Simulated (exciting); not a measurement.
Consider Cu2O (Cuprite), space group Pn-3m.

```xyz
6
Lattice="4.2600 0.0000 0.0000 0.0000 4.2600 0.0000 0.0000 0.0000 4.2600" Properties=species:S:1:pos:R:3 pbc="T T T"
Cu    3.1950    1.0650    3.1950
Cu    3.1950    3.1950    1.0650
Cu    1.0650    3.1950    3.1950
Cu    1.0650    1.0650    1.0650
O     2.1300    2.1300    2.1300
O     0.0000    0.0000    0.0000
```

Absorber: atom 5, with 4 Cu at 1.84 Å (tetrahedral, site symmetry -43m). Method: exciting, all-electron LAPW+lo, LDA, exchange and screened direct term (singlet BSE), 4×4×4 shifted k points, 28 conduction bands, |G+q| up to 3 bohr⁻¹, full RPA screening with nempty = 54, Lorentzian half width 0.45 eV.

The database entry behind the starting cell differs from later determinations by our own check (0.1 to 0.3 % short, probably kX units), so it need not match the best structure at ambient conditions.

**Question.** Predict the O K near-edge structure at this level.

Bound core exciton? Undecided on this mesh: the first bright state (over 5 % of the brightest) lies at -0.04 eV from the Kohn–Sham onset and at -0.22 eV from the lowest bare transition of its own mesh; weaker or dark states reach down to -0.18 eV. Maxima (height): 0.8 eV (1.00), 6.7 eV (0.23) and 11.3 eV (0.38).

Energy from the Kohn–Sham onset, core level to the lowest empty state found on the meshes used; Im ε in relative units:

| E (eV) | Im ε |
| --- | --- |
| -3.5 | 0.02 |
| -3.0 | 0.03 |
| -2.5 | 0.03 |
| -2.0 | 0.04 |
| -1.5 | 0.06 |
| -1.0 | 0.10 |
| -0.5 | 0.18 |
| 0.0 | 0.42 |
| 0.5 | 0.86 |
| 1.0 | 0.96 |
| 1.5 | 0.75 |
| 2.0 | 0.53 |
| 2.5 | 0.40 |
| 3.0 | 0.31 |
| 3.5 | 0.26 |
| 4.0 | 0.25 |
| 4.5 | 0.20 |
| 5.0 | 0.19 |
| 5.5 | 0.19 |
| 6.0 | 0.20 |
| 6.5 | 0.23 |
| 7.0 | 0.22 |
| 7.5 | 0.20 |
| 8.0 | 0.18 |
| 8.5 | 0.17 |
| 9.0 | 0.18 |
| 9.5 | 0.22 |
| 10.0 | 0.28 |
| 10.5 | 0.31 |
| 11.0 | 0.35 |
| 11.5 | 0.37 |
| 12.0 | 0.32 |
| 12.5 | 0.28 |
| 13.0 | 0.24 |
| 13.5 | 0.21 |
| 14.0 | 0.20 |
| 14.5 | 0.19 |
| 15.0 | 0.18 |
| 15.5 | 0.16 |
| 16.0 | 0.14 |
| 16.5 | 0.12 |
| 17.0 | 0.11 |
| 17.5 | 0.11 |
| 18.0 | 0.12 |
| 18.5 | 0.12 |
| 19.0 | 0.11 |
| 19.5 | 0.12 |

Binding energies aren't converged on 64 k points, and fine structure above the first lines is partly noise of the mesh. Exchange and the short-range direct term aren't converged in the kernel cutoff. The zero comes from the unshifted 4×4×4 ground-state mesh; it is exact only where the band minimum lies on that mesh. The Kohn–Sham onset, 504 eV, is no photon energy: the scale needs a rigid shift. Bands and screening come from semilocal DFT, whose small gap overscreens. Vibrations and energy-dependent lifetimes are left out. The structure is a published determination, not relaxed.

Measured cost of this study's runs, whether or not they are used above (exciting, LDA, LAPW, Cu2O, 6 atoms, k-mesh 4×4×4), all on 4 MPI ranks of Arm Neoverse V1, shared host:

| run | empty bands | runs | wall time |
| --- | --- | --- | --- |
| SCF | – | 2 | 1.9 to 2.1 min each |
| core-level BSE | 28 | 1 | 24 min |

Each time is that of one step. Some steps read the files of earlier runs, which need not all be listed here.

[Banner, clock and machine lines of the logs are left out without a mark of their own.]

[Logs are printed without paths, hosts, clocks, repeated set-up lines and the standing remarks that a program may print on its own settings, such as how far it seeks lower states.]

[Hosts, paths, dates, database ids (printed as entryN), source tags and the programs' standing remarks are cut or masked in the printed files.]
